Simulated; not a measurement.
# Li9S3N (Pm-3m): the host for defect calculations, part 3 of 3

Aim: the runs on the perfect crystal Li9S3N (Pm-3m) that a defect calculation needs first.

Plane-wave PAW DFT, LDA; relaxation of the host's cell and atoms (the session's first sound run).

So far: Set-up; Host cell relaxation; Primitive cell on a dense mesh; Self-consistent run; Defect free supercell relaxed from its symmetric sites.

**6. Defect free supercell relaxed from displaced atoms**

This step: plane-wave PAW DFT, LDA; relaxation of the defect-free supercell from random displacements, a test of the host's stability.

File pristine.rattled/input.yaml:

```yaml
crystal:
  lattice:
    - [10.7342814415, 5.3671407207, 0.0]
    - [-5.3671407207, 5.3671407207, 0.0]
    - [0.0, 0.0, 10.7342814415]
  atoms:
    - { symbol: Li, position: [0.0, 0.217083681, 0.3914581595] }
    - { symbol: Li, position: [0.3333333333, 0.8837503477, 0.3914581595] }
    - { symbol: Li, position: [0.6666666667, 0.5504170143, 0.3914581595] }
    - { symbol: Li, position: [0.144722454, 0.072361227, 0.1085418405] }
    - { symbol: Li, position: [0.4780557873, 0.7390278937, 0.1085418405] }
    - { symbol: Li, position: [0.8113891207, 0.4056945603, 0.1085418405] }
    - { symbol: Li, position: [0.1886108793, 0.5943054397, 0.3914581595] }
    - { symbol: Li, position: [0.5219442127, 0.2609721063, 0.3914581595] }
    - { symbol: Li, position: [0.855277546, 0.927638773, 0.3914581595] }
    - { symbol: Li, position: [0.0, 0.782916319, 0.1085418405] }
    - { symbol: Li, position: [0.3333333333, 0.4495829857, 0.1085418405] }
    - { symbol: Li, position: [0.6666666667, 0.1162496523, 0.1085418405] }
    - { symbol: Li, position: [0.0, 0.217083681, 0.1085418405] }
    - { symbol: Li, position: [0.3333333333, 0.8837503477, 0.1085418405] }
    - { symbol: Li, position: [0.6666666667, 0.5504170143, 0.1085418405] }
    - { symbol: Li, position: [0.1886108793, 0.5943054397, 0.1085418405] }
    - { symbol: Li, position: [0.5219442127, 0.2609721063, 0.1085418405] }
    - { symbol: Li, position: [0.855277546, 0.927638773, 0.1085418405] }
    - { symbol: Li, position: [0.0, 0.5, 0.25] }
    - { symbol: Li, position: [0.3333333333, 0.1666666667, 0.25] }
    - { symbol: Li, position: [0.6666666667, 0.8333333333, 0.25] }
    - { symbol: Li, position: [0.0, 0.782916319, 0.3914581595] }
    - { symbol: Li, position: [0.3333333333, 0.4495829857, 0.3914581595] }
    - { symbol: Li, position: [0.6666666667, 0.1162496523, 0.3914581595] }
    - { symbol: Li, position: [0.144722454, 0.072361227, 0.3914581595] }
    - { symbol: Li, position: [0.4780557873, 0.7390278937, 0.3914581595] }
    - { symbol: Li, position: [0.8113891207, 0.4056945603, 0.3914581595] }
    - { symbol: S, position: [0.0, 0.5, 0.0] }
    - { symbol: S, position: [0.3333333333, 0.1666666667, 0.0] }
    - { symbol: S, position: [0.6666666667, 0.8333333333, 0.0] }
    - { symbol: S, position: [0.1666666667, 0.3333333333, 0.25] }
    - { symbol: S, position: [0.5, 0.0, 0.25] }
    - { symbol: S, position: [0.8333333333, 0.6666666667, 0.25] }
    - { symbol: S, position: [0.1666666667, 0.8333333333, 0.25] }
    - { symbol: S, position: [0.5, 0.5, 0.25] }
    - { symbol: S, position: [0.8333333333, 0.1666666667, 0.25] }
    - { symbol: "N", position: [0.0, 0.0, 0.0] }
    - { symbol: "N", position: [0.3333333333, 0.6666666667, 0.0] }
    - { symbol: "N", position: [0.6666666667, 0.3333333333, 0.0] }
    - { symbol: Li, position: [0.0, 0.217083681, 0.8914581595] }
    - { symbol: Li, position: [0.3333333333, 0.8837503477, 0.8914581595] }
    - { symbol: Li, position: [0.6666666667, 0.5504170143, 0.8914581595] }
    - { symbol: Li, position: [0.144722454, 0.072361227, 0.6085418405] }
    - { symbol: Li, position: [0.4780557873, 0.7390278937, 0.6085418405] }
    - { symbol: Li, position: [0.8113891207, 0.4056945603, 0.6085418405] }
    - { symbol: Li, position: [0.1886108793, 0.5943054397, 0.8914581595] }
    - { symbol: Li, position: [0.5219442127, 0.2609721063, 0.8914581595] }
    - { symbol: Li, position: [0.855277546, 0.927638773, 0.8914581595] }
    - { symbol: Li, position: [0.0, 0.782916319, 0.6085418405] }
    - { symbol: Li, position: [0.3333333333, 0.4495829857, 0.6085418405] }
    - { symbol: Li, position: [0.6666666667, 0.1162496523, 0.6085418405] }
    - { symbol: Li, position: [0.0, 0.217083681, 0.6085418405] }
    - { symbol: Li, position: [0.3333333333, 0.8837503477, 0.6085418405] }
    - { symbol: Li, position: [0.6666666667, 0.5504170143, 0.6085418405] }
    - { symbol: Li, position: [0.1886108793, 0.5943054397, 0.6085418405] }
    - { symbol: Li, position: [0.5219442127, 0.2609721063, 0.6085418405] }
    - { symbol: Li, position: [0.855277546, 0.927638773, 0.6085418405] }
    - { symbol: Li, position: [0.0, 0.5, 0.75] }
    - { symbol: Li, position: [0.3333333333, 0.1666666667, 0.75] }
    - { symbol: Li, position: [0.6666666667, 0.8333333333, 0.75] }
    - { symbol: Li, position: [0.0, 0.782916319, 0.8914581595] }
    - { symbol: Li, position: [0.3333333333, 0.4495829857, 0.8914581595] }
    - { symbol: Li, position: [0.6666666667, 0.1162496523, 0.8914581595] }
    - { symbol: Li, position: [0.144722454, 0.072361227, 0.8914581595] }
    - { symbol: Li, position: [0.4780557873, 0.7390278937, 0.8914581595] }
    - { symbol: Li, position: [0.8113891207, 0.4056945603, 0.8914581595] }
    - { symbol: S, position: [0.0, 0.5, 0.5] }
    - { symbol: S, position: [0.3333333333, 0.1666666667, 0.5] }
    - { symbol: S, position: [0.6666666667, 0.8333333333, 0.5] }
    - { symbol: S, position: [0.1666666667, 0.3333333333, 0.75] }
    - { symbol: S, position: [0.5, 0.0, 0.75] }
    - { symbol: S, position: [0.8333333333, 0.6666666667, 0.75] }
    - { symbol: S, position: [0.1666666667, 0.8333333333, 0.75] }
    - { symbol: S, position: [0.5, 0.5, 0.75] }
    - { symbol: S, position: [0.8333333333, 0.1666666667, 0.75] }
    - { symbol: "N", position: [0.0, 0.0, 0.5] }
    - { symbol: "N", position: [0.3333333333, 0.6666666667, 0.5] }
    - { symbol: "N", position: [0.6666666667, 0.3333333333, 0.5] }
basis:
  ecutwfc: 420
  xc_grid: 2
hamiltonian:
  xc: lda
kpoints:
  mp_grid: { grid: [1, 1, 1] }
scf:
  occupations: { method: fermi_dirac, width: 0.01 }
  max_iter: 80
output:
  forces: true
relax:
  f_tol: 0.01
  max_steps: 120
  random_displacement: { amplitude: 0.08, seed: 57 }
checkpoint:
  write: "../pristine.rattled.run"
  compress: false
  write_wavefunctions: false
  write_every: 100000
```

Run with:

```console
$ dft run input.yaml --threads 4 --pin off --max-ram 7536MiB --backend cpu --events-out ev --progress --plain --runs-dir out
```

Numbers of over 12 decimals in the logs are rounded to 6 here.

Log:

```text
[...]
Crystal: 78 atoms, lattice volume = 927.642 Å³
Basis set: ecut = 420 eV, 18037 PW (Γ), exchange–correlation on 162×108×144 points (8 copies of the dense FFT grid, shifted against one another)
Bands: 228, of which v1, the nominal top of the filled ones, is band 150 counted from 1 (149 counted from 0)
Symmetry: 1 space group operations
k-points: 1
[...]
SCF iter   1: F=—  HF=-28868.031353 eV  |F-HF|=—  |Δ(HF+E_count)|=         —  Δρ=7.37e-3  dr2=2.91e-1  ethr=1.77e-3  ⟨swp⟩=7.0  Hψ=1079  notcnv=0  defer=46
[...]
SCF iter   6: F=-28867.697174 eV  HF=-28867.697174 eV  |F-HF|=5.78e-7  |Δ(HF+E_count)|=   2.14e-6  Δρ=8.37e-6  dr2=9.18e-7  ethr=8.33e-10  ⟨swp⟩=4.0  Hψ=534  notcnv=0
SCF 1 converged in 6 iterations: F = -28867.697174 eV  dr2 = 9.18e-7
[...]
relax step   1: F+E_penalty+E_count = -28867.69717381 eV  Δ(F+E_penalty+E_count) = +0.000e0 eV  max|allowed force component| = 7.954e-1 eV/Å  Δτ_max = 0.0000 Å  (6 SCF iters, dr2 threshold 2.50e-6 eV, accepted)
[...]
relax step   2: F+E_penalty+E_count = -28868.64294510 eV  Δ(F+E_penalty+E_count) = -9.458e-1 eV  max|allowed force component| = 4.321e-1 eV/Å  Δτ_max = 0.0813 Å  (6 SCF iters, dr2 threshold 3.95e-5 eV, accepted)
relax step   3: F+E_penalty+E_count = -28868.88726933 eV  Δ(F+E_penalty+E_count) = -2.443e-1 eV  max|allowed force component| = 5.467e-2 eV/Å  Δτ_max = 0.0806 Å  (6 SCF iters, dr2 threshold 1.17e-5 eV, accepted)
relax step   4: F+E_penalty+E_count = -28868.89455956 eV  Δ(F+E_penalty+E_count) = -7.290e-3 eV  max|allowed force component| = 1.389e-2 eV/Å  Δτ_max = 0.0120 Å  (6 SCF iters, dr2 threshold 1.87e-7 eV, accepted)
SCF iter   1: F=—  HF=-28868.895740 eV  |F-HF|=—  |Δ(HF+E_count)|=         —  Δρ=2.37e-4  dr2=7.73e-4  ethr=1.91e-6  ⟨swp⟩=3.0  Hψ=373  notcnv=0  defer=73
[...]
SCF iter   6: F=-28868.895459 eV  HF=-28868.895459 eV  |F-HF|=2.07e-10  |Δ(HF+E_count)|=   2.08e-9  Δρ=2.20e-7  dr2=6.37e-10  ethr=6.02e-12  ⟨swp⟩=2.0  Hψ=475  notcnv=0
SCF 5 converged in 6 iterations: F = -28868.895459 eV  dr2 = 6.37e-10
relax step   5: F+E_penalty+E_count = -28868.89545922 eV  Δ(F+E_penalty+E_count) = -8.997e-4 eV  max|allowed force component| = 8.120e-3 eV/Å  Δτ_max = 0.0078 Å  (6 SCF iters, accepted)
SCF converged after 6 iterations
Free energy (F): -28868.895459 eV
[...]
Internal energy: -28868.895459 eV  (E = F + TS)
E sigma→0 (E₀):  -28868.895459 eV
Fermi energy:    5.074383 eV
[...]
--- Forces (eV/Å), atoms counted from 1 ---
  atom   1  Li     0.00226168    -0.00457396     0.00152613
  atom   2  Li     0.00222677     0.00063963     0.00140084
  atom   3  Li     0.00239608    -0.00202481     0.00191142
  atom   4  Li    -0.00141807    -0.00555747     0.00118087
  atom   5  Li     0.00009920    -0.00018429    -0.00067680
  atom   6  Li     0.00006461    -0.00411926    -0.00169954
  atom   7  Li    -0.00093585     0.00311427     0.00003206
  atom   8  Li    -0.00201251     0.00120416    -0.00240041
  atom   9  Li    -0.00051934     0.00170767     0.00088938
  atom  10  Li    -0.00151576    -0.00018717    -0.00276808
  atom  11  Li    -0.00073757     0.00437915     0.00088354
  atom  12  Li    -0.00197072     0.00176462     0.00291520
  atom  13  Li    -0.00159943     0.00226217    -0.00637544
  atom  14  Li    -0.00283325     0.00000536     0.00371433
  atom  15  Li     0.00119753     0.00214050     0.00237080
  atom  16  Li    -0.00131679    -0.00219336    -0.00044874
  atom  17  Li    -0.00222227    -0.00325359     0.00066321
  atom  18  Li     0.00176598     0.00035720     0.00438332
  atom  19  Li    -0.00212191    -0.00371482    -0.00119358
  atom  20  Li     0.00244923    -0.00057509    -0.00001527
  atom  21  Li    -0.00284238    -0.00458339    -0.00095807
  atom  22  Li     0.00113871    -0.00154497    -0.00362742
  atom  23  Li     0.00341771    -0.00179475     0.00195609
  atom  24  Li     0.00347527    -0.00322086    -0.00350075
  atom  25  Li    -0.00159225     0.00008600     0.00253555
  atom  26  Li    -0.00030646     0.00272625    -0.00295049
  atom  27  Li    -0.00151681     0.00035065     0.00062566
  atom  28  S      0.00811953    -0.00124113    -0.00239668
  atom  29  S     -0.00015645     0.00344627     0.00405470
  atom  30  S     -0.00014193    -0.00004570    -0.00146334
  atom  31  S      0.00131003     0.00436248    -0.00072683
  atom  32  S     -0.00271163     0.00032804    -0.00177676
  atom  33  S     -0.00609802     0.00204839     0.00203478
  atom  34  S      0.00530319     0.00447516     0.00083720
  atom  35  S      0.00016746    -0.00197935    -0.00024337
  atom  36  S      0.00156844     0.00100855     0.00133113
  atom  37  N     -0.00289191     0.00390811    -0.00019256
  atom  38  N      0.00426757    -0.00017461     0.00036984
  atom  39  N     -0.00115944    -0.00172332    -0.00088969
  atom  40  Li     0.00172056    -0.00363987    -0.00193142
[...]
atom  67  S      0.00119352     0.00344850     0.00239600
  atom  68  S     -0.00108205     0.00041434    -0.00466787
  atom  69  S      0.00414021    -0.00081129     0.00283552
  atom  70  S     -0.00457507    -0.00010273     0.00236844
  atom  71  S      0.00404128     0.00059761     0.00253262
  atom  72  S     -0.00655578     0.00434159    -0.00204827
  atom  73  S      0.00187292    -0.00470816     0.00050389
  atom  74  S     -0.00034824     0.00182732     0.00092227
  atom  75  S      0.00450541    -0.00253536     0.00239940
  atom  76  N     -0.00105097     0.00041012     0.00166326
  atom  77  N     -0.00090597    -0.00144533    -0.00159778
  atom  78  N     -0.00103203     0.00292321     0.00103950
  max |Σ_I F_I| component: 7.10e-6 eV/Å
--- Relaxed structure (5 steps of the walk, 5 accepted, 0 SCFs on fresh bases) ---
  F+E_penalty+E_count = -28868.89545922 eV   max|allowed force component| = 8.120e-3 eV/Å
  atoms:
    - { symbol: Li, position: [-0.000306, 0.217798, 0.393743] }
    - { symbol: Li, position: [0.332976, 0.884177, 0.393428] }
    - { symbol: Li, position: [0.666322, 0.550951, 0.393470] }
    - { symbol: Li, position: [0.144045, 0.072081, 0.109937] }
    - { symbol: Li, position: [0.477082, 0.738284, 0.110498] }
    - { symbol: Li, position: [0.810422, 0.405301, 0.110556] }
    - { symbol: Li, position: [0.188898, 0.594278, 0.391561] }
    - { symbol: Li, position: [0.522284, 0.260919, 0.391551] }
    - { symbol: Li, position: [0.855737, 0.927729, 0.391366] }
    - { symbol: Li, position: [-0.000211, 0.782295, 0.108592] }
    - { symbol: Li, position: [0.332924, 0.448322, 0.107914] }
    - { symbol: Li, position: [0.666445, 0.115151, 0.107903] }
    - { symbol: Li, position: [-0.000389, 0.217218, 0.108700] }
    - { symbol: Li, position: [0.333205, 0.884415, 0.107910] }
    - { symbol: Li, position: [0.666253, 0.551011, 0.108004] }
    - { symbol: Li, position: [0.189123, 0.594600, 0.110438] }
    - { symbol: Li, position: [0.522456, 0.261034, 0.110391] }
    - { symbol: Li, position: [0.855437, 0.927544, 0.109809] }
    - { symbol: Li, position: [2.8251061062078975e-5, 0.500212, 0.250932] }
    - { symbol: Li, position: [0.333110, 0.166645, 0.250892] }
    - { symbol: Li, position: [0.666781, 0.833702, 0.251005] }
    - { symbol: Li, position: [-0.000280, 0.781929, 0.393888] }
    - { symbol: Li, position: [0.332980, 0.448703, 0.393481] }
    - { symbol: Li, position: [0.666393, 0.115444, 0.393704] }
    - { symbol: Li, position: [0.143725, 0.071774, 0.391271] }
    - { symbol: Li, position: [0.477125, 0.738370, 0.391529] }
    - { symbol: Li, position: [0.810469, 0.405141, 0.391358] }
    - { symbol: S, position: [-0.000316, 0.499856, 0.001187] }
    - { symbol: S, position: [0.333010, 0.166374, 0.000648] }
    - { symbol: S, position: [0.666377, 0.833126, 0.000700] }
    - { symbol: S, position: [0.166334, 0.333034, 0.250888] }
    - { symbol: S, position: [0.499767, -0.000296, 0.250873] }
    - { symbol: S, position: [0.833068, 0.666453, 0.250873] }
    - { symbol: S, position: [0.166320, 0.833133, 0.250875] }
    - { symbol: S, position: [0.499618, 0.499612, 0.250837] }
    - { symbol: S, position: [0.832903, 0.166207, 0.250874] }
    - { symbol: N, position: [-0.000290, -0.000257, 0.000856] }
    - { symbol: N, position: [0.332991, 0.666420, 0.000857] }
    - { symbol: N, position: [0.666420, 0.333161, 0.000893] }
    - { symbol: Li, position: [-0.000235, 0.218014, 0.894091] }
    - { symbol: Li, position: [0.332812, 0.884109, 0.893388] }
    - { symbol: Li, position: [0.666586, 0.550980, 0.893484] }
    - { symbol: Li, position: [0.143906, 0.071925, 0.610158] }
    - { symbol: Li, position: [0.477021, 0.738508, 0.610385] }
    - { symbol: Li, position: [0.810510, 0.405064, 0.610267] }
    - { symbol: Li, position: [0.188858, 0.594076, 0.891562] }
    - { symbol: Li, position: [0.522243, 0.261260, 0.891548] }
    - { symbol: Li, position: [0.855874, 0.927892, 0.890939] }
    - { symbol: Li, position: [-0.000265, 0.782061, 0.608347] }
    - { symbol: Li, position: [0.333013, 0.448427, 0.608037] }
    - { symbol: Li, position: [0.666310, 0.115111, 0.608175] }
    - { symbol: Li, position: [-0.000241, 0.217504, 0.608366] }
    - { symbol: Li, position: [0.332999, 0.884298, 0.607950] }
    - { symbol: Li, position: [0.666543, 0.550999, 0.608028] }
    - { symbol: Li, position: [0.189014, 0.594403, 0.610434] }
    - { symbol: Li, position: [0.522421, 0.261408, 0.610387] }
    - { symbol: Li, position: [0.855581, 0.927761, 0.610231] }
    - { symbol: Li, position: [-0.000165, 0.499949, 0.750977] }
    - { symbol: Li, position: [0.332978, 0.166326, 0.750915] }
    - { symbol: Li, position: [0.666226, 0.832866, 0.751009] }
    - { symbol: Li, position: [-0.000331, 0.781604, 0.894150] }
    - { symbol: Li, position: [0.333143, 0.448789, 0.893392] }
    - { symbol: Li, position: [0.666321, 0.115493, 0.893426] }
    - { symbol: Li, position: [0.143517, 0.071593, 0.891023] }
    - { symbol: Li, position: [0.477086, 0.738627, 0.891638] }
    - { symbol: Li, position: [0.810582, 0.405008, 0.891654] }
    - { symbol: S, position: [-0.000309, 0.499729, 0.500818] }
    - { symbol: S, position: [0.333053, 0.166430, 0.500913] }
    - { symbol: S, position: [0.666353, 0.833148, 0.500830] }
    - { symbol: S, position: [0.166422, 0.333083, 0.750868] }
    - { symbol: S, position: [0.499567, -0.000132, 0.750816] }
    - { symbol: S, position: [0.833190, 0.666230, 0.750923] }
    - { symbol: S, position: [0.166305, 0.833034, 0.750871] }
    - { symbol: S, position: [0.499806, 0.499957, 0.750837] }
    - { symbol: S, position: [0.833068, 0.166570, 0.750869] }
    - { symbol: N, position: [-0.000267, -0.000201, 0.500887] }
    - { symbol: N, position: [0.333009, 0.666398, 0.500880] }
    - { symbol: N, position: [0.666393, 0.333102, 0.500850] }
```

Run time: 8 s. Hardware: 4 threads of Intel Xeon 6975P-C (Granite Rapids), shared host; peak memory 0.94 GiB; 28 s of CPU time.

The steps of the relaxation:

```csv
step,energy less that of the first step (eV),largest force component (eV/Å)
1,0.0000,0.7954
2,-0.9458,0.4321
3,-1.1901,0.0547
4,-1.1974,0.0139
5,-1.1983,0.0081
```

The atoms that moved most (Å, from the sites as typed, ahead of the random displacement, the mean shift of all atoms taken out):

| atom | dx | dy | dz | length |
| --- | --- | --- | --- | --- |
| Li61 | 0.005 | -0.006 | 0.019 | 0.021 |
| Li40 | -0.006 | 0.006 | 0.019 | 0.021 |
| Li48 | 0.007 | 0.007 | -0.015 | 0.018 |
| Li11 | 0.004 | -0.006 | -0.016 | 0.018 |
| Li12 | 0.005 | -0.004 | -0.016 | 0.018 |
| Li22 | 0.004 | -0.004 | 0.017 | 0.018 |
| Li64 | -0.007 | -0.008 | -0.014 | 0.018 |
| Li14 | -0.003 | 0.006 | -0.016 | 0.017 |

The relaxation ends 15 meV an atom lower than the displaced start, with a largest force component of 0.0081 eV/Å.

**7. Summary of results**

```
primitive cell vectors, lengths                                      : 5.367, 5.367, 5.367 Å
supercell relaxed in its symmetry less the displaced and relaxed one : 0.000 eV
energy an atom at the zone centre alone less that on the dense mesh  : 0.041 eV
```

**Reading.** Step 2: The cell shrank by 4.8 % in volume. Step 5: First to last step the energy falls by 0.018 eV; the largest move, 0.014 Å, is that of Li50 and 23 other atoms alike. Step 6: The energy fell by 1.198 eV from the randomly displaced start; against the sites as typed, Li61 ends farthest off, by 0.02 Å, once the mean shift is taken out. The displaced cell ends within 0.01 eV of the symmetric one relaxed in its symmetry, so no lower structure shows in this supercell. All at zero temperature.

[Logs are printed without paths, hosts, clocks, repeated set-up lines and the standing remarks that a program may print on its own settings, such as how far it seeks lower states.]

[Hosts, paths, dates, database ids (printed as entryN), source tags and the programs' standing remarks are cut or masked in the printed files.]

[Runs of the host that timed out are not shown.]

[For some hosts the program warned that the k-mesh of the response run may be too coarse for force constants and the static dielectric constant; such warnings are not always shown.]

[The program warned that the k-mesh of a response run behind this text may be too coarse: force constants, and the static dielectric constant and all else formed from them, are not shown converged.]
